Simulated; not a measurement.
# The vacancy V_N in GaN (P6_3mc) at charge +3

How does the lattice of GaN (P6_3mc) respond to V_N at charge +3, and which states lie at the filling edge? The model is a cell of 72 host atoms with 1 N taken out.

Main program and level: unnamed code; plane-wave PAW DFT, r2SCAN and HSE06; relaxation and single points of a defect supercell at fixed charge in a uniform background.

**1. Starting point**

The cell holds 71 atoms: 36 Ga and 35 N. Cell: a = 9.549 Å, b = 9.549 Å, c = 10.367 Å, α = 90.0°, β = 90.0°, γ = 120.0°. It derives from GaN (space group P6_3mc). Nearest the centre at fractional (0.556, 0.444, 0.438): Ga26 at 1.95 Å, Ga57 at 1.95 Å, Ga34 at 1.95 Å, Ga33 at 1.95 Å, N28 at 3.18 Å, N59 at 3.18 Å, N35 at 3.18 Å, N32 at 3.18 Å. The cell carries charge +3.

Structure file:

```xyz
71
Lattice="9.5493 0.0000 0.0000 -4.7746 8.2699 0.0000 0.0000 0.0000 10.3672" Properties=species:S:1:pos:R:3 pbc="T T T"
Ga    1.5915    0.9189    2.5871
Ga    0.0000    1.8377    5.1789
N     1.5915    0.9189    4.5403
N     0.0000    1.8377    1.9485
Ga    1.5915    0.9189    7.7707
Ga    0.0000    1.8377   10.3625
N     1.5915    0.9189    9.7239
N     0.0000    1.8377    7.1321
Ga    0.0000    3.6755    2.5871
Ga   -1.5916    4.5944    5.1789
N     0.0000    3.6755    4.5403
N    -1.5916    4.5944    1.9485
Ga    0.0000    3.6755    7.7707
Ga   -1.5916    4.5944   10.3625
N     0.0000    3.6755    9.7239
N    -1.5916    4.5944    7.1321
Ga   -1.5916    6.4322    2.5871
Ga   -3.1831    7.3510    5.1789
N    -1.5916    6.4322    4.5403
N    -3.1831    7.3510    1.9485
Ga   -1.5916    6.4322    7.7707
Ga   -3.1831    7.3510   10.3625
N    -1.5916    6.4322    9.7239
N    -3.1831    7.3510    7.1321
Ga    4.7747    0.9189    2.5871
Ga    3.1831    1.8377    5.1789
N     4.7747    0.9189    4.5403
N     3.1831    1.8377    1.9485
Ga    4.7747    0.9189    7.7707
Ga    3.1831    1.8377   10.3625
N     4.7747    0.9189    9.7239
N     3.1831    1.8377    7.1321
Ga    3.1832    3.6755    2.5871
Ga    1.5915    4.5944    5.1789
N     1.5915    4.5944    1.9485
Ga    3.1832    3.6755    7.7707
Ga    1.5915    4.5944   10.3625
N     3.1832    3.6755    9.7239
N     1.5915    4.5944    7.1321
Ga    1.5916    6.4322    2.5871
Ga    0.0000    7.3510    5.1789
N     1.5916    6.4322    4.5403
N     0.0000    7.3510    1.9485
Ga    1.5916    6.4322    7.7707
Ga    0.0000    7.3510   10.3625
N     1.5916    6.4322    9.7239
N     0.0000    7.3510    7.1321
Ga    7.9577    0.9189    2.5871
Ga    6.3662    1.8377    5.1789
N     7.9577    0.9189    4.5403
N     6.3662    1.8377    1.9485
Ga    7.9577    0.9189    7.7707
Ga    6.3662    1.8377   10.3625
N     7.9577    0.9189    9.7239
N     6.3662    1.8377    7.1321
Ga    6.3662    3.6755    2.5871
Ga    4.7746    4.5944    5.1789
N     6.3662    3.6755    4.5403
N     4.7746    4.5944    1.9485
Ga    6.3662    3.6755    7.7707
Ga    4.7746    4.5944   10.3625
N     6.3662    3.6755    9.7239
N     4.7746    4.5944    7.1321
Ga    4.7746    6.4322    2.5871
Ga    3.1831    7.3510    5.1789
N     4.7746    6.4322    4.5403
N     3.1831    7.3510    1.9485
Ga    4.7746    6.4322    7.7707
Ga    3.1831    7.3510   10.3625
N     4.7746    6.4322    9.7239
N     3.1831    7.3510    7.1321
```

Known beforehand: the electronic dielectric constant, (5.84, 5.84, 6.02), and the static one, (10.10, 10.10, 11.18), computed on the host (DFPT, PBEsol).

The cell's shortest repeat is 9.5 Å.

**2. Geometry, r2SCAN**

Each atom starts 0.05 Å or so off its site in a random direction: a symmetric start keeps its symmetry, and would miss off-centre moves and Jahn–Teller distortions. Forces are taken at one point at (¼, ¼, ¼). The cell holds 3 electrons fewer than the neutral one, with a uniform background that keeps it neutral on the whole.

qp3.relax/input.yaml reads:

```yaml
crystal:
  lattice:
    - [3.18308641, 0.0, 0.0]
    - [-1.5915432, 2.75663369, 0.0]
    - [0.0, 0.0, 5.18358056]
  atoms:
    - { symbol: Ga, position: [0.666667, 0.333333, 0.499108] }
    - { symbol: Ga, position: [0.333333, 0.666667, 0.999108] }
    - { symbol: "N", position: [0.666667, 0.333333, 0.875892] }
    - { symbol: "N", position: [0.333333, 0.666667, 0.375892] }
  supercell: [3, 3, 2]
  defects: [{ vacancy: 34 }]
total_charge: 3
basis:
  ecutwfc: 500
  xc_grid: 2
hamiltonian:
  xc: r2scan
kpoints:
  mp_grid: { grid: [1, 1, 1], shift: [0.25, 0.25, 0.25] }
scf:
  occupations: { method: fixed }
  max_iter: 60
output:
  forces: true
  charged_corrections:
    epsilon: [5.84, 5.84, 6.02]
    static_epsilon: [10.1, 10.1, 11.18]
    defect_position: [0.555556, 0.444444, 0.437946]
relax:
  f_tol: 0.02
  max_steps: 60
  random_displacement: { amplitude: 0.05, seed: 2141 }
checkpoint:
  write: "../qp3.relax.run"
  compress: false
  write_wavefunctions: true
  write_every: 100000
```

Run with:

```
> dft run input.yaml --threads 32 --pin off --max-ram 84787MiB --backend cuda --events-out ev --progress --plain --runs-dir out --max-vram 78GiB
```

Numbers of over 12 decimals in the logs are rounded to 6 here.

Output:

```text
[... repeated set-up lines and file paths are left out, and long positions are rounded to six places ...]
Engine: dft, aarch64-unknown-linux-gnu
Pseudopotentials: kind: paw
Pseudopotential: Ga, paw, valence charge 13, recommended cutoff 500 eV (meta_gga), Ga.paw
Pseudopotential: N, paw, valence charge 5, recommended cutoff 500 eV (meta_gga), N.paw
Functional definition: r2SCAN
  parameter k0 = 0.174
  parameter k1 = 0.065
  parameter a1 = 4.9479
  exchange = r2scan_x(k0 = k0, k1 = k1, a1 = a1)
  correlation = r2scan_c
[...]
Crystal: 71 atoms, lattice volume = 818.710 Å³
Basis set: ecut = 500 eV, 20899 PW (Γ), exchange–correlation on 144×144×160 points (8 copies of the dense FFT grid, shifted against one another)
Bands: 391, of which v1, the nominal top of the filled ones, is band 320 counted from 1 (319 counted from 0)
Symmetry: 1 space group operations
k-points: 1
Non-local potential: Ga, projectors of the file, l = 0: 2, l = 1: 2, l = 2: 3, l = 3: 1
Non-local potential: N, projectors of the file, l = 0: 2, l = 1: 2, l = 2: 1
PAW form: soft (Blöchl's): semilocal exchange-correlation on the pseudo side does not see the compensation charge
PAW frozen core: Ga, regenerated for the run's functional (the file was generated under x = pbe(κ = 0.804, μ = 0.219515), c = pbe(β = 0.066725))
PAW frozen core: N, regenerated for the run's functional (the file was generated under x = pbe(κ = 0.804, μ = 0.219515), c = pbe(β = 0.066725))
PAW one-centre angular grid: Ga, 590 points (default); XC on 160 Gauss nodes
PAW one-centre angular grid: N, 302 points (default); XC on 160 Gauss nodes
Initial density: superposition of atomic densities (neutral atoms scaled as one to the charged cell's electrons: chi_scale 0, normalization atom), corrected by the library's trained network
Initial wavefunctions: pseudopotential atomic-orbital guess
[...]
Functional: x = r2scan, c = r2scan; τ floored in thin density (d = 2e-4 eV/Å³)
SCF iter   1: F=—  HF=-149992.254335 eV  |Δ(HF+E_count)|=         —  Δρ=3.35e-2  dr2=1.05e1  dr2_τ=3.11e0  Hψ=1129
preconditioner: auto → Resta (q_TF=auto, 2.619 Å⁻¹)  ε∞=4.4  [insulator: Δε(μ)=0.427 eV  Ē_g=17.923 eV  n_scr=236 (ndim 8)  ℏωp=32.8 eV  f_vac=0.007  ε∞_Penn≈4.4]
SCF iter   2: F=—  HF=-149990.918586 eV  |Δ(HF+E_count)|=    1.34e0  Δρ=1.39e-2  dr2=2.50e0  dr2_τ=9.29e-2  Hψ=688
[...]
SCF iter  12: F=-149990.491219 eV  HF=-149990.491224 eV  |Δ(HF+E_count)|=   1.76e-6  Δρ=1.98e-5  dr2=6.35e-6  dr2_τ=1.63e-7  Hψ=1035
SCF 1 converged in 12 iterations: F = -149990.491219 eV  dr2 = 6.35e-6
  greatest PAW one-centre occupation: 0.995 electrons in one spin orbital (limit 2), on the Ga atom at site 4 (counted from 0), in its partial waves of l = 2
relax step   1: F+E_penalty+E_count = -149990.49121946 eV  Δ(F+E_penalty+E_count) = +0.000e0 eV  max|allowed force component| = 1.498e0 eV/Å  Δτ_max = 0.0000 Å  (12 SCF iters, dr2 threshold 1.00e-5 eV, accepted)
[... the SCF cycles and remarks between the steps are left out from here to the last step ...]
relax step   2: F+E_penalty+E_count = -149992.09953851 eV  Δ(F+E_penalty+E_count) = -1.608e0 eV  max|allowed force component| = 1.531e0 eV/Å  Δτ_max = 0.1101 Å  (9 SCF iters, dr2 threshold 1.00e-4 eV, accepted)
relax step   3: F+E_penalty+E_count = -149993.72402361 eV  Δ(F+E_penalty+E_count) = -1.624e0 eV  max|allowed force component| = 1.173e0 eV/Å  Δτ_max = 0.1951 Å  (7 SCF iters, dr2 threshold 1.00e-4 eV, accepted)
relax step   4: F+E_penalty+E_count = -149994.09442223 eV  Δ(F+E_penalty+E_count) = -3.704e-1 eV  max|allowed force component| = 5.242e-1 eV/Å  Δτ_max = 0.1176 Å  (6 SCF iters, dr2 threshold 1.00e-4 eV, accepted)
relax step   5: F+E_penalty+E_count = -149994.13761994 eV  Δ(F+E_penalty+E_count) = -4.320e-2 eV  max|allowed force component| = 9.323e-2 eV/Å  Δτ_max = 0.0799 Å  (5 SCF iters, dr2 threshold 5.49e-5 eV, accepted)
relax step   6: F+E_penalty+E_count = -149994.14137647 eV  Δ(F+E_penalty+E_count) = -3.757e-3 eV  max|allowed force component| = 3.741e-2 eV/Å  Δτ_max = 0.0275 Å  (7 SCF iters, dr2 threshold 5.43e-7 eV, accepted)
relax step   7: F+E_penalty+E_count = -149994.14136555 eV  Δ(F+E_penalty+E_count) = +1.092e-5 eV  max|allowed force component| = 2.245e-2 eV/Å  Δτ_max = 0.0076 Å  (7 SCF iters, rejected (line search))
relax step   8: F+E_penalty+E_count = -149994.14137652 eV  Δ(F+E_penalty+E_count) = -4.531e-8 eV  max|allowed force component| = 3.742e-2 eV/Å  Δτ_max = 0.0000 Å  (7 SCF iters, accepted)
relax step   9: F+E_penalty+E_count = -149994.14136800 eV  Δ(F+E_penalty+E_count) = +8.515e-6 eV  max|allowed force component| = 2.244e-2 eV/Å  Δτ_max = 0.0075 Å  (7 SCF iters, rejected (line search))
[...]
SCF iter   1: F=—  HF=-149994.138647 eV  |Δ(HF+E_count)|=         —  Δρ=7.40e-4  dr2=1.56e-3  dr2_τ=6.17e-3  Hψ=887
[...]
SCF iter   6: F=-149994.141919 eV  HF=-149994.141919 eV  |Δ(HF+E_count)|=   2.17e-7  Δρ=2.44e-6  dr2=3.47e-8  dr2_τ=2.64e-9  Hψ=1349
SCF 10 converged in 6 iterations: F = -149994.141919 eV  dr2 = 3.47e-8
relax step  10: F+E_penalty+E_count = -149994.14191941 eV  Δ(F+E_penalty+E_count) = -5.429e-4 eV  max|allowed force component| = 6.957e-3 eV/Å  Δτ_max = 0.0038 Å  (6 SCF iters, accepted)
[...]
NSCF: frozen V_eff on 1 k-points
the band table was solved once a step of the walk had ended and its energy, with any forces and stress, was formed, with the checks that follow a solve (1914 applications of the Hamiltonian). They found nothing against the state; [...]
[...]
iter 1 solved again at ethr=5.38e-12 eV; its pass at ethr=3.10e-3 eV (dr2=3.44e-8 eV) is discarded
SCF iter   1: F=—  HF=-149994.141919 eV  |Δ(HF+E_count)|=         —  Δρ=2.44e-6  dr2=3.47e-8  dr2_τ=2.64e-9  Hψ=1406
[...]
SCF iter   2: F=-149994.141919 eV  HF=-149994.141919 eV  |Δ(HF+E_count)|=   3.20e-9  Δρ=1.16e-6  dr2=8.74e-9  dr2_τ=4.86e-10  Hψ=1082
SCF 11 converged in 2 iterations: F = -149994.141919 eV  dr2 = 8.74e-9
[...]
NSCF: frozen V_eff on 1 k-points
the band table was solved once a step of the walk had ended and its energy, with any forces and stress, was formed, with the checks that follow a solve (1467 applications of the Hamiltonian). They found nothing against the state; [...]
SCF converged after 2 iterations
Free energy (F): -149994.141919 eV
Harris-Foulkes:  -149994.141919 eV  (|F-HF|=8.79e-9)
Internal energy: -149994.141919 eV  (E = F + TS)
E sigma→0 (E₀):  -149994.141919 eV
Fermi energy:    9.074829 eV
--- Per-component energies (eV) ---
  E_band       = -633.754294
  E_kinetic    = 8724.239364
  E_local      = -71680.774237  (includes V_loc(G=0)·N_el)
  E_nonlocal   = 17094.189966
  E_hartree    = 33123.703505
  E_xc         = -4296.252415
  E_vxc        = -5046.477152  (∫ρ·V_xc dr)
  E_paw        = -76803.592402  (= ΣΔE_a)
  E_vpaw       = -16247.760307  (= ΣTr[D̂ρ^β])
  E_aug_tail   = -0.000835  (compensation charges beyond the density's cutoff)
  E_vtau       = 275.422784  (kinetic-family band-sum trace: ∫τ·v_τ [+ j·A + Jᵃ·Aᵃ] dr)
  E_ewald      = -56131.109590
  E_core_change = -24.545275  (= ΣΔE_core)
  E_smearing   = -0.000000  (= −TS)
  E_closure    = -0.000000  (closes the sum)
  E_deformation_potential = 53.829708  (in the stress; not in F)
  Σ components = -149994.141919   (vs F -149994.141919, Δ=0.00e0)
--- Forces (eV/Å), atoms counted from 1 ---
  atom   1  Ga     0.00071330     0.00203179     0.00136471
  atom   2  Ga     0.00187031     0.00050060    -0.00038895
  [... 4 atoms left out ...]
  [... 65 more lines of this table ...]
  max |Σ_I F_I| component: 2.01e-3 eV/Å
--- Charged-cell corrections in eV (Makov–Payne, q = +3.000 e, ε = [10.100, 10.100, 11.180]) ---
  F (periodic)     = -149994.141919  (uncorrected; the corrections below are reported, never added to it)
  E_corr1          = +1.889499  (monopole, q²α_M/2ε̄L, of the cell on which ε is isotropic)
  F Makov-Payne    = -149992.252421  (F + E_corr1; no measured alignment; for a localised charge, not one spread in a band: unchecked)
  no potential alignment in this run, which stands beside a crystal: run the host's input off dft write-host-input, and read the two finished runs by dft place-levels (neither reads a slab, a wire or a sheet, whose cell leaves a vacuum)
--- Band table (eV) ---
  k-point 0: bands = ["-7.3668", "-7.2186", "-7.1772", "-7.0623", "-6.9029", "-6.8854", "-6.8670", "-6.8227", "-6.8119", "-6.7720", [... rest cut ...]
--- Relaxed structure (10 steps of the walk, 8 accepted, 0 SCFs on fresh bases) ---
  F+E_penalty+E_count = -149994.14191941 eV   max|allowed force component| = 6.957e-3 eV/Å
  atoms:
    - { symbol: Ga, position: [0.220471, 0.110367, 0.246405] }
    - { symbol: Ga, position: [0.108547, 0.221259, 0.501548] }
    [... 4 atoms left out ...]
  [... 65 more lines of this table ...]
```

Wall time 8.3 s (1 × NVIDIA GB200 with 32 threads of Arm Neoverse V2, shared host); peak memory 1.8 GiB.

The steps of the relaxation:

```
step  energy less that of the first step (eV)  largest force component (eV/Å)
   1                                   0.0000                          1.4982
   2                                  -1.6083                          1.5314
   3                                  -3.2328                          1.1731
   4                                  -3.6032                          0.5242
   5                                  -3.6464                          0.0932
   6                                  -3.6502                          0.0374
   7                                  -3.6501                          0.0224
   8                                  -3.6502                          0.0374
   9                                  -3.6501                          0.0224
  10                                  -3.6507                          0.0070
```

Relaxation steps 7, 9 were tried and not accepted.

The atoms that moved most (Å, from the sites as typed, ahead of the random displacement, the mean shift of all atoms taken out):

```
atom      dx      dy      dz  length
Ga33   0.003  -0.003  -0.452   0.452
Ga34  -0.305   0.176   0.133   0.376
Ga57   0.301   0.178   0.132   0.374
Ga26  -0.003  -0.348   0.132   0.372
Ga37  -0.036   0.021  -0.053   0.068
Ga61   0.032   0.022  -0.053   0.066
Ga30  -0.003  -0.038  -0.053   0.066
Ga60   0.031  -0.025   0.030   0.050
```

The largest force component ends at 0.0070 eV/Å, within the tolerance of 0.02 eV/Å. The energy fell by 3.65 eV, counted from the randomly displaced start.

Neighbours of the ideal centre at the end:

```
atom  distance (Å)
Ga26         2.315
Ga57         2.318
Ga34         2.320
Ga33         2.410
 N27         3.173
 N58         3.175
  N3         3.176
 N11         3.179
 N66         3.179
 N42         3.180
 N39         3.188
 N32         3.190
 N63         3.191
 N35         3.193
 N28         3.197
 N59         3.198
```

**3. Single point on the relaxed structure**

Defect states can disperse in a cell of this size, so the energy is taken again at a 2×2×2 shifted mesh, on the relaxed structure. This run also reports how far each state near the gap is spread.

The sampling is now a 2×2×2 shifted mesh.

qp3.semi/input.yaml reads:

```yaml
crystal:
  checkpoint: "../qp3.relax.run"
  host: checkpoint
total_charge: 3
basis:
  ecutwfc: 500
  xc_grid: 2
hamiltonian:
  xc: r2scan
kpoints:
  mp_grid: { grid: [2, 2, 2], shift: [0.5, 0.5, 0.5] }
scf:
  occupations: { method: fixed }
  max_iter: 60
output:
  forces: true
  charged_corrections:
    epsilon: [5.84, 5.84, 6.02]
    static_epsilon: [10.1, 10.1, 11.18]
    defect_position: [0.555556, 0.444444, 0.437946]
  eigenvalues: true
  eigenstates: { localisation: true }
checkpoint:
  read: "../qp3.relax.run"
  write: "../qp3.semi.run"
  compress: false
  write_wavefunctions: false
  write_every: 100000
```

Output:

```text
[...]
crystal.checkpoint: the structure is that of <dir>, a `relax` run, at its step 10: its result, under r2scan at a charge of 3 e; 71 atoms read, 0 with a starting moment; crystal.structure_sha256 for this input is
[...]
device memory: the entry about to start is reckoned to put 14.6 GiB on a device that reports 168.9 GiB free (of which the cap on the GPU budget leaves the run 78.0 GiB)
GPU FFT provider: cuFFT
GPU libraries: cuBLAS 13.8.1, cuFFT 12.4.0, cuSOLVER 12.3.2
GPU matrix products: emulated (plane waves: as basis.precision tells), large ones in fixed point in workspaces of 1.00 GiB
Crystal: 71 atoms, lattice volume = 818.710 Å³
Basis set: ecut = 500 eV, 20899 PW (Γ), exchange–correlation on 144×144×160 points (8 copies of the dense FFT grid, shifted against one another)
Bands: 391, of which v1, the nominal top of the filled ones, is band 320 counted from 1 (319 counted from 0)
Symmetry: 1 space group operations
[...]
k-points: 4 of 8 (time reversal used)
[...]
Stability of the state it starts from, as read at its close in the unpolarized treatment: not read negative (Ritz values of 1 − χ₀K, real part plus size of imaginary part, from 1.0 to 1.3, by its mixing steps under no symmetry)
[...]
GPU buffer pool allocated for 414720 grid points (all kernels)
GPU transforms: local potential: pruned to the plane-wave sphere, on 72×72×75; band sums: pruned to the plane-wave sphere, on 72×72×80
[...]
SCF iter   8: F=-149992.645653 eV  HF=-149992.645653 eV  |Δ(HF+E_count)|=   1.80e-8  Δρ=9.47e-7  dr2=8.90e-9  dr2_τ=3.55e-10  Hψ=7150
SCF 1 converged in 8 iterations: F = -149992.645653 eV  dr2 = 8.90e-9
[...]
SCF converged after 8 iterations
Free energy (F): -149992.645653 eV
[...]
Internal energy: -149992.645653 eV  (E = F + TS)
E sigma→0 (E₀):  -149992.645653 eV
Fermi energy:    9.284176 eV
[...]
--- Forces (eV/Å), atoms counted from 1 ---
  atom   1  Ga    -0.00890120     0.00044392     0.01324322
  atom   2  Ga     0.01418838    -0.01230010     0.00468038
  atom   3  N      0.02005156    -0.02836057     0.01293494
  [... 3 atoms left out ...]
  [... 65 more lines of this table ...]
  max |Σ_I F_I| component: 1.46e-3 eV/Å
[...]
F Makov-Payne    = n/a  (the rows are of the electrons' constant alone; dft place-levels tells what screens the charge)
[...]
--- Band table (eV) ---
[...]
```

Wall time 3.1 s (1 × NVIDIA GB200 with 32 threads); peak memory 1.8 GiB; 25 s of CPU time.

Under r2SCAN at a 2×2×2 shifted mesh the largest force component on this structure is 0.04 eV/Å.

From eigenstates.tsv, first k-point; energies on the run's zero. The participation number counts the atoms that a state is spread over, of 71; bands count from 0.

```
spin  band  energy (eV)  occupation  participation  largest share on  share
both   314        8.650        2.00           36.3                N4   0.06
both   315        8.753        2.00           40.0               N46   0.05
both   316        8.766        2.00           38.3               N62   0.06
both   317        8.829        2.00           36.5               N12   0.05
both   318        9.017        2.00           40.9               N50   0.04
both   319        9.095        2.00           35.2               N23   0.06
both   320       10.924        0.00           11.8              Ga34   0.16
both   321       12.894        0.00           19.7              Ga57   0.14
both   322       13.280        0.00           25.8              Ga34   0.10
both   323       13.369        0.00           17.7              Ga34   0.16
both   324       13.525        0.00           19.6              Ga33   0.16
```

Under r2SCAN at the first k-point of a 2×2×2 shifted mesh, the highest filled state is spread over 35 of 71 atoms, and the lowest empty one, 1.83 eV above it, is spread over 12 of 71 atoms.

(Continued in part 2 of 2.)

[Logs are printed without paths, hosts, clocks, repeated set-up lines and the standing remarks that a program may print on its own settings, such as how far it seeks lower states.]

[Hosts, paths, dates, database ids (printed as entryN), source tags and the programs' standing remarks are cut or masked in the printed files.]

[A defect's name tells the site on which it was built; relaxed atoms can leave that site.]

[For some hosts the program warned that the k-mesh of the response run may be too coarse for force constants and the static dielectric constant; such warnings are not shown here.]
